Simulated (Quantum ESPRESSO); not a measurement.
# Bands by layer and vacuum level of the (100) face of bcc Na (8-atom slab), part 8 of 9

Aim: the bands that angle-resolved photoemission would see on the (100) face of bcc Na (8-atom slab), and the vacuum level.

Quantum ESPRESSO 7.5; DFT, PBEsol, plane waves, ultrasoft GBRV pseudopotentials, scalar-relativistic.

So far, work function, upper face (eV): step 4 (planar potential and vacuum level) 2.63; step 8 (before relaxation: planar potential) 2.63.

## 11. Other settings: self-consistent run

This step: DFT, PBEsol, plane waves, ultrasoft GBRV pseudopotentials, scalar-relativistic; changed: mixing_beta = 0.2, mixing_mode = "plain", ecutrho = 480.0 (Quantum ESPRESSO 7.5).

Some settings are changed to see whether the read-outs move.

Input file scf.in:

```
&control
  calculation = 'scf'
  prefix = 'pes'
  outdir = './tmp'
  pseudo_dir = './pp'
  tprnfor = .true.
/
&system
  ibrav = 0
  nat = 8
  ntyp = 1
  ecutwfc = 40.0
  ecutrho = 480.0
  occupations = 'smearing'
  nbnd = 54
  smearing = 'fd'
  degauss = 0.00367
/
&electrons
  conv_thr = 4.8e-08
  mixing_beta = 0.2
  electron_maxstep = 120
  mixing_mode = 'plain'
  mixing_ndim = 4
/
ATOMIC_SPECIES
Na 22.9898 na_pbesol_v1.5.uspp.F.UPF
CELL_PARAMETERS angstrom
 4.281999840 0.000000000 0.000000000
 0.000000000 4.281999840 0.000000000
 0.000000000 0.000000000 27.987001080
ATOMIC_POSITIONS crystal
Na 1.000000000 1.000000000 0.765643860
Na 0.500000000 0.500000000 0.691231890
Na 1.000000000 1.000000000 0.615594820
Na 0.500000000 0.500000000 0.538249900
Na 1.000000000 1.000000000 0.461750100
Na 0.500000000 0.500000000 0.384405180
Na 1.000000000 1.000000000 0.308768110
Na 0.500000000 0.500000000 0.234356140
K_POINTS automatic
10 10 1 0 0 0
```

Started as:

```console
$ OMP_NUM_THREADS=1 mpirun -n 4 pw.x -nk 4 -in scf.in > scf.out
```

The log of the run:

```text
[banner, memory and clock lines left out]
Program PWSCF v.7.5 starts

          URL

     Message from routine setup:
     using ibrav=0 with symmetry is DISCOURAGED, use correct ibrav instead

     G-vector sticks info

     bravais-lattice index     =            0
     lattice parameter (alat)  =       8.0918  a.u.
     unit-cell volume          =    3462.9503 (a.u.)^3
     number of atoms/cell      =            8
     number of atomic types    =            1
     number of electrons       =        72.00
     number of Kohn-Sham states=           54
     kinetic-energy cutoff     =      40.0000  Ry
     charge density cutoff     =     480.0000  Ry
     scf convergence threshold =      4.8E-08
     mixing beta               =       0.2000
     number of iterations used =            4  plain     mixing
     Exchange-correlation= SLA  PW   PSX  PSC
                           (   1   4  10   8   0   0   0)

     celldm(1)=   8.091807  celldm(2)=   0.000000  celldm(3)=   0.000000
     celldm(4)=   0.000000  celldm(5)=   0.000000  celldm(6)=   0.000000

     crystal axes: (cart. coord. in units of alat)
               a(1) = (   1.000000   0.000000   0.000000 )
               a(2) = (   0.000000   1.000000   0.000000 )
               a(3) = (   0.000000   0.000000   6.535965 )

     reciprocal axes: (cart. coord. in units 2 pi/alat)
               b(1) = (  1.000000  0.000000  0.000000 )
               b(2) = (  0.000000  1.000000  0.000000 )
               b(3) = (  0.000000  0.000000  0.153000 )

     PseudoPot. # 1 for Na read from file:
     ./pp/na_pbesol_v1.5.uspp.F.UPF
     Pseudo is Ultrasoft, Zval =  9.0
     Generated by new atomic code, or converted to UPF format
     Using radial grid of  819 points,  5 beta functions with:
                l(1) =   0
                l(2) =   0
                l(3) =   1
                l(4) =   1
                l(5) =   2
     Q(r) pseudized with  8 coefficients,  rinner =    1.250   1.250   1.250
                                                       1.250   1.250

     atomic species   valence    mass     pseudopotential
     Na                9.00    22.98980     Na( 1.00)

     16 Sym. Ops., with inversion, found ( 8 have fractional translation)

   Cartesian axes

     site n.     atom                  positions (alat units)
         1        Na     tau(   1) = (   1.0000000   1.0000000   5.0042215  )
         2        Na     tau(   2) = (   0.5000000   0.5000000   4.5178674  )
         3        Na     tau(   3) = (   1.0000000   1.0000000   4.0235062  )
         4        Na     tau(   4) = (   0.5000000   0.5000000   3.5179825  )
         5        Na     tau(   5) = (   1.0000000   1.0000000   3.0179825  )
         6        Na     tau(   6) = (   0.5000000   0.5000000   2.5124588  )
         7        Na     tau(   7) = (   1.0000000   1.0000000   2.0180976  )
         8        Na     tau(   8) = (   0.5000000   0.5000000   1.5317435  )

     number of k points=    21  Fermi-Dirac smearing, width (Ry)=  0.0037
                       cart. coord. in units 2pi/alat
        k(    1) = (   0.0000000   0.0000000   0.0000000), wk =   0.0200000
        k(    2) = (   0.0000000   0.1000000   0.0000000), wk =   0.0800000
        k(    3) = (   0.0000000   0.2000000   0.0000000), wk =   0.0800000
        k(    4) = (   0.0000000   0.3000000   0.0000000), wk =   0.0800000
        k(    5) = (   0.0000000   0.4000000   0.0000000), wk =   0.0800000
        k(    6) = (   0.0000000  -0.5000000   0.0000000), wk =   0.0400000
        k(    7) = (   0.1000000   0.1000000   0.0000000), wk =   0.0800000
        k(    8) = (   0.1000000   0.2000000   0.0000000), wk =   0.1600000
        k(    9) = (   0.1000000   0.3000000   0.0000000), wk =   0.1600000
        k(   10) = (   0.1000000   0.4000000   0.0000000), wk =   0.1600000
        k(   11) = (   0.1000000  -0.5000000   0.0000000), wk =   0.0800000
        k(   12) = (   0.2000000   0.2000000   0.0000000), wk =   0.0800000
        k(   13) = (   0.2000000   0.3000000   0.0000000), wk =   0.1600000
        k(   14) = (   0.2000000   0.4000000   0.0000000), wk =   0.1600000
        k(   15) = (   0.2000000  -0.5000000   0.0000000), wk =   0.0800000
        k(   16) = (   0.3000000   0.3000000   0.0000000), wk =   0.0800000
        k(   17) = (   0.3000000   0.4000000   0.0000000), wk =   0.1600000
        k(   18) = (   0.3000000  -0.5000000   0.0000000), wk =   0.0800000
        k(   19) = (   0.4000000   0.4000000   0.0000000), wk =   0.0800000
        k(   20) = (   0.4000000  -0.5000000   0.0000000), wk =   0.0800000
        k(   21) = (  -0.5000000  -0.5000000   0.0000000), wk =   0.0200000

     Dense  grid:   614829 G-vectors     FFT dimensions: (  60,  60, 375)

     Smooth grid:   118393 G-vectors     FFT dimensions: (  36,  36, 216)

     Initial potential from superposition of free atoms

     starting charge      71.9486, renormalised to      72.0000

     negative rho (up, down):  2.757E-03 0.000E+00
     Starting wfcs are   40 randomized atomic wfcs +   14 random wfcs

     per-process dynamical memory:   359.0 Mb

     Self-consistent Calculation

     iteration #  1     ecut=    40.00 Ry     beta= 0.20
     Davidson diagonalization with overlap
     ethr =  1.00E-02,  avg # of iterations =  8.0

     Threshold (ethr) on eigenvalues was too large:
     Diagonalizing with lowered threshold

     Davidson diagonalization with overlap
     ethr =  3.29E-04,  avg # of iterations =  5.3

     negative rho (up, down):  2.144E-03 0.000E+00

     total energy              =    -761.21420230 Ry
     estimated scf accuracy    <       0.23692615 Ry

     iteration #  2     ecut=    40.00 Ry     beta= 0.20
     Davidson diagonalization with overlap
     ethr =  3.29E-04,  avg # of iterations =  7.0

     negative rho (up, down):  1.485E-03 0.000E+00

     total energy              =    -761.19285655 Ry
     estimated scf accuracy    <       1.39089958 Ry

     iteration #  3     ecut=    40.00 Ry     beta= 0.20
     Davidson diagonalization with overlap
     ethr =  3.29E-04,  avg # of iterations =  4.0

     negative rho (up, down):  1.069E-03 0.000E+00

     total energy              =    -761.27092892 Ry
     estimated scf accuracy    <       0.02508389 Ry

     iteration #  4     ecut=    40.00 Ry     beta= 0.20
     Davidson diagonalization with overlap
     ethr =  3.48E-05,  avg # of iterations =  5.7

     negative rho (up, down):  7.243E-04 0.000E+00

     total energy              =    -761.27212920 Ry
     estimated scf accuracy    <       0.00342877 Ry

[...]
iteration # 15     ecut=    40.00 Ry     beta= 0.20
     Davidson diagonalization with overlap
     ethr =  2.37E-10,  avg # of iterations =  3.4

     total energy              =    -761.27223889 Ry
     estimated scf accuracy    <       0.00000007 Ry

     iteration # 16     ecut=    40.00 Ry     beta= 0.20
     Davidson diagonalization with overlap
     ethr =  1.00E-10,  avg # of iterations =  3.6

     total energy              =    -761.27225732 Ry
     estimated scf accuracy    <       0.00000019 Ry

     iteration # 17     ecut=    40.00 Ry     beta= 0.20
     Davidson diagonalization with overlap
     ethr =  1.00E-10,  avg # of iterations =  3.8

     negative rho (up, down):  4.908E-08 0.000E+00

     total energy              =    -761.27227224 Ry
     estimated scf accuracy    <       0.00000011 Ry

     iteration # 18     ecut=    40.00 Ry     beta= 0.20
     Davidson diagonalization with overlap
     ethr =  1.00E-10,  avg # of iterations =  3.4

     negative rho (up, down):  2.590E-07 0.000E+00

     total energy              =    -761.27228020 Ry
     estimated scf accuracy    <       0.00000007 Ry

     iteration # 19     ecut=    40.00 Ry     beta= 0.20
     Davidson diagonalization with overlap
     ethr =  9.34E-11,  avg # of iterations =  3.2

     negative rho (up, down):  7.192E-07 0.000E+00

     total energy              =    -761.27228407 Ry
     estimated scf accuracy    <       0.00000010 Ry

     iteration # 20     ecut=    40.00 Ry     beta= 0.20
     Davidson diagonalization with overlap
     ethr =  9.34E-11,  avg # of iterations =  2.8

     negative rho (up, down):  6.171E-06 0.000E+00

     End of self-consistent calculation

          k = 0.0000 0.0000 0.0000 ( 14823 PWs)   bands (ev):

   -53.3259 -53.3259 -52.9489 -52.9489 -52.9410 -52.9410 -52.9317 -52.9304
   -25.4165 -25.4165 -25.4004 -25.4004 -25.4004 -25.4004 -25.0384 -25.0382
   -25.0354 -25.0354 -25.0348 -25.0348 -25.0256 -25.0250 -25.0220 -25.0220
   -25.0211 -25.0211 -25.0187 -25.0167 -25.0167 -25.0084 -25.0075 -25.0075
    -3.1985  -2.9139  -2.3960  -1.6983  -0.8807  -0.0009   0.8551   1.7617
     2.1908   3.3434   3.3837   4.3702   4.6362   4.6429   4.6429   4.8881
     4.8881   4.9189   5.1421   5.2960   5.3522   5.3522

          k = 0.0000 0.1000 0.0000 ( 14771 PWs)   bands (ev):

   -53.3259 -53.3259 -52.9489 -52.9488 -52.9410 -52.9410 -52.9317 -52.9304
   -25.4164 -25.4164 -25.4008 -25.4008 -25.4004 -25.4004 -25.0388 -25.0382
   -25.0359 -25.0358 -25.0350 -25.0345 -25.0251 -25.0248 -25.0221 -25.0220
   -25.0218 -25.0212 -25.0183 -25.0172 -25.0167 -25.0081 -25.0078 -25.0077
    -3.1141  -2.8299  -2.3127  -1.6158  -0.7992   0.0791   0.9332   1.8368
     2.2674   3.1733   3.3608   3.5525   3.5985   4.0195   4.6902   4.7146
     4.8594   4.9597   5.3142   5.4239   5.4890   5.5235

          k = 0.0000 0.2000 0.0000 ( 14796 PWs)   bands (ev):

   -53.3259 -53.3259 -52.9488 -52.9488 -52.9410 -52.9410 -52.9316 -52.9305
   -25.4164 -25.4164 -25.4018 -25.4018 -25.4003 -25.4003 -25.0395 -25.0386
   -25.0380 -25.0375 -25.0340 -25.0336 -25.0251 -25.0237 -25.0233 -25.0222
   -25.0221 -25.0217 -25.0183 -25.0179 -25.0166 -25.0087 -25.0080 -25.0075
[...]
4.9299   5.0927   5.1098   5.1749   5.5620   5.6394

          k = 0.0000 0.3000 0.0000 ( 14782 PWs)   bands (ev):

[...]
4.1464   4.7684   5.2896   5.5255   5.5342   5.6492

          k = 0.0000 0.4000 0.0000 ( 14766 PWs)   bands (ev):

[...]
4.5880   4.6695   4.7108   5.1183   5.7949   6.0379

          k = 0.0000-0.5000 0.0000 ( 14740 PWs)   bands (ev):

[...]
4.2301   4.2301   5.3230   5.3230   5.4368   5.4368

          k = 0.1000 0.1000 0.0000 ( 14761 PWs)   bands (ev):

[...]
4.5269   4.5318   5.1901   5.3409   5.4819   5.5014

          k = 0.1000 0.2000 0.0000 ( 14779 PWs)   bands (ev):

[...]
4.1372   4.2852   4.5227   5.1363   5.2013   5.7173

          k = 0.1000 0.3000 0.0000 ( 14787 PWs)   bands (ev):

[...]
4.0987   4.4385   4.4965   4.8207   4.9065   5.5145

          k = 0.1000 0.4000 0.0000 ( 14762 PWs)   bands (ev):

[...]
4.4467   4.5924   4.7279   4.9972   5.0268   5.1835

          k = 0.1000-0.5000 0.0000 ( 14758 PWs)   bands (ev):

[...]
4.2999   4.2999   5.1441   5.1441   5.3184   5.3184

          k = 0.2000 0.2000 0.0000 ( 14771 PWs)   bands (ev):

[...]
4.0031   4.1829   4.2170   4.2558   4.9067   5.1703

          k = 0.2000 0.3000 0.0000 ( 14781 PWs)   bands (ev):

[...]
3.6499   4.1768   4.2648   4.4834   4.5702   4.9716

          k = 0.2000 0.4000 0.0000 ( 14789 PWs)   bands (ev):

[...]
3.9422   4.0260   4.1635   4.6956   4.7281   5.0180

          k = 0.2000-0.5000 0.0000 ( 14782 PWs)   bands (ev):

[...]
4.0938   4.0938   4.2390   4.2390   4.6604   4.6604

          k = 0.3000 0.3000 0.0000 ( 14802 PWs)   bands (ev):

[...]
3.4826   3.7106   4.0972   4.3889   4.6471   4.7280

          k = 0.3000 0.4000 0.0000 ( 14841 PWs)   bands (ev):

[...]
3.6225   3.6755   3.8391   3.8609   4.2691   4.3138

          k = 0.3000-0.5000 0.0000 ( 14846 PWs)   bands (ev):

[...]
3.5062   3.5062   3.7375   3.7375   4.2484   4.2484

          k = 0.4000 0.4000 0.0000 ( 14844 PWs)   bands (ev):

[...]
3.0197   3.3488   3.4779   3.4934   3.9206   4.1809

          k = 0.4000-0.5000 0.0000 ( 14840 PWs)   bands (ev):

[...]
0.1491   0.1491   0.4154   0.4154   0.9053   0.9053   1.5581   1.5581
     1.8026   1.8026   2.0617   2.0617   2.3583   2.3583   2.5287   2.5287
     3.1856   3.1856   3.3352   3.3352   4.0024   4.0024

          k =-0.5000-0.5000 0.0000 ( 14888 PWs)   bands (ev):

   -53.3258 -53.3258 -52.9486 -52.9486 -52.9409 -52.9409 -52.9309 -52.9309
   -25.4157 -25.4157 -25.4041 -25.4041 -25.4041 -25.4041 -25.0419 -25.0419
   -25.0408 -25.0408 -25.0340 -25.0340 -25.0264 -25.0264 -25.0262 -25.0262
   -25.0235 -25.0235 -25.0193 -25.0193 -25.0146 -25.0146 -25.0084 -25.0084
     0.6791   0.6791   0.9319   0.9319   1.1171   1.1171   1.3954   1.3954
     1.4076   1.4076   1.8933   1.8933   2.0671   2.0671   2.4978   2.4978
     2.8656   2.8656   3.4818   3.4818   3.7647   3.7647

     the Fermi energy is    -0.1449 ev

!    total energy              =    -761.27228894 Ry
     estimated scf accuracy    <       0.00000004 Ry
     smearing contrib. (-TS)   =      -0.00270094 Ry
     internal energy E=F+TS    =    -761.26958800 Ry

     The total energy is F=E-TS. E is the sum of the following terms:
     one-electron contribution =   -2082.78330320 Ry
     hartree contribution      =    1038.94990903 Ry
     xc contribution           =    -112.36320610 Ry
     ewald contribution        =     394.92701227 Ry

     convergence has been achieved in  20 iterations

     Forces acting on atoms (cartesian axes, Ry/au):

     atom    1 type  1   force =     0.00000000    0.00000000   -0.00097761
     atom    2 type  1   force =     0.00000000    0.00000000   -0.00068560
     atom    3 type  1   force =     0.00000000    0.00000000   -0.00074654
     atom    4 type  1   force =     0.00000000    0.00000000    0.00024715
     atom    5 type  1   force =     0.00000000    0.00000000   -0.00024715
     atom    6 type  1   force =     0.00000000    0.00000000    0.00074654
     atom    7 type  1   force =     0.00000000    0.00000000    0.00068560
     atom    8 type  1   force =     0.00000000    0.00000000    0.00097761

     Total force =     0.002022     Total SCF correction =     0.000434
     SCF correction compared to forces is large: reduce conv_thr to get better values

     XML data file, charge density, pseudopotentials, collected wavefunctions

                                        0.00s GPU  (     700 calls)
```

Run time: 2.9 min. Hardware: 4 MPI ranks of Arm Neoverse V2, shared host.

This step gave:

```
free energy  : -10357.6371 eV
Fermi energy : -0.1449 eV
```

Against step 3 (now other density grid and other mixing), the free energy moves by -0.3 meV an atom.

## 12. Other settings: planar potential

pp.x writes the bare plus Hartree potential and average.x takes its planar mean, whose flat part in the vacuum is the vacuum level.

Input file pp.in:

```
&inputpp
  prefix = 'pes'
  outdir = './tmp'
  filplot = 'v.dat'
  plot_num = 11
/
```

Input file average.in:

```
1
v.dat
1.0
400
3
3.779
```

Started as:

```console
$ OMP_NUM_THREADS=1 pp.x -in pp.in > pp.out
$ OMP_NUM_THREADS=1 average.x < average.in > average.out
```

The log of the run:

```text
[banner, memory and clock lines left out]
Program POST-PROC v.7.5 starts

          URL

     ./tmp/pes.save/

     IMPORTANT: XC functional enforced from input :
     Exchange-correlation= PBESOL
                           (   1   4  10   8   0   0   0)
     Any further DFT definition will be discarded
     Please, verify this is what you really want

     G-vector sticks info

     negative rho (up, down):  6.171E-06 0.000E+00

     Calling punch_plot, plot_num =  11
     Writing data to file  v.dat
     Message from routine chdens:
     namelist plot not found or invalid, exiting
```

The job ended after 3.6 s (1 MPI rank).

Numbers from this step:

- work function, upper face: 2.636 eV
- work function, lower face: 2.636 eV

The planar mean, electrostatic potential oscillates, so the rows of the table below give means over windows of 2.1 Å about each position, cut where the curve ends. Its maxima inside the range that stand out by 2 % of the span (Å: eV): 6.6: 17.2, 8.7: 17.3, 10.8: 17.3, 12.9: 17.3, 15.0: 17.3, 17.2: 17.3, 19.3: 17.3, 21.4: 17.2. Its minima: 5.7: 0.935, 7.3: 0.665, 9.4: 0.713, 11.5: 0.806, 14.3: 0.787, 16.4: 0.806, 18.5: 0.713, 20.6: 0.665, 22.2: 0.935.

From the Fermi level. Planar mean, electrostatic potential against z; means over each step:

z (Å), planar mean, electrostatic potential (eV) and a bar from the least value:
```
     1.05        2.6 #
     3.15        2.6 #
     5.25        3.0 ###
     7.35        7.3 ##############################
     9.45        7.1 #############################
    11.55        6.9 ############################
    13.65        7.1 #############################
    15.75        7.0 ############################
    17.85        7.2 #############################
    19.95        7.3 ##############################
    22.05        7.1 #############################
    24.15        2.5 
    26.25        2.6 #
```

(Continued in part 9 of 9.)

[Logs are printed without paths, hosts, clocks, repeated set-up lines and the standing remarks that a program may print on its own settings, such as how far it seeks lower states.]

[Hosts, paths, dates, database ids (printed as entryN), source tags and the programs' standing remarks are cut or masked in the printed files.]

[Maps of the electrostatic potential energy from the unnamed code leave out the sawtooth potential of an applied field or a dipole correction, so their vacuum need not be flat; work functions include it.]
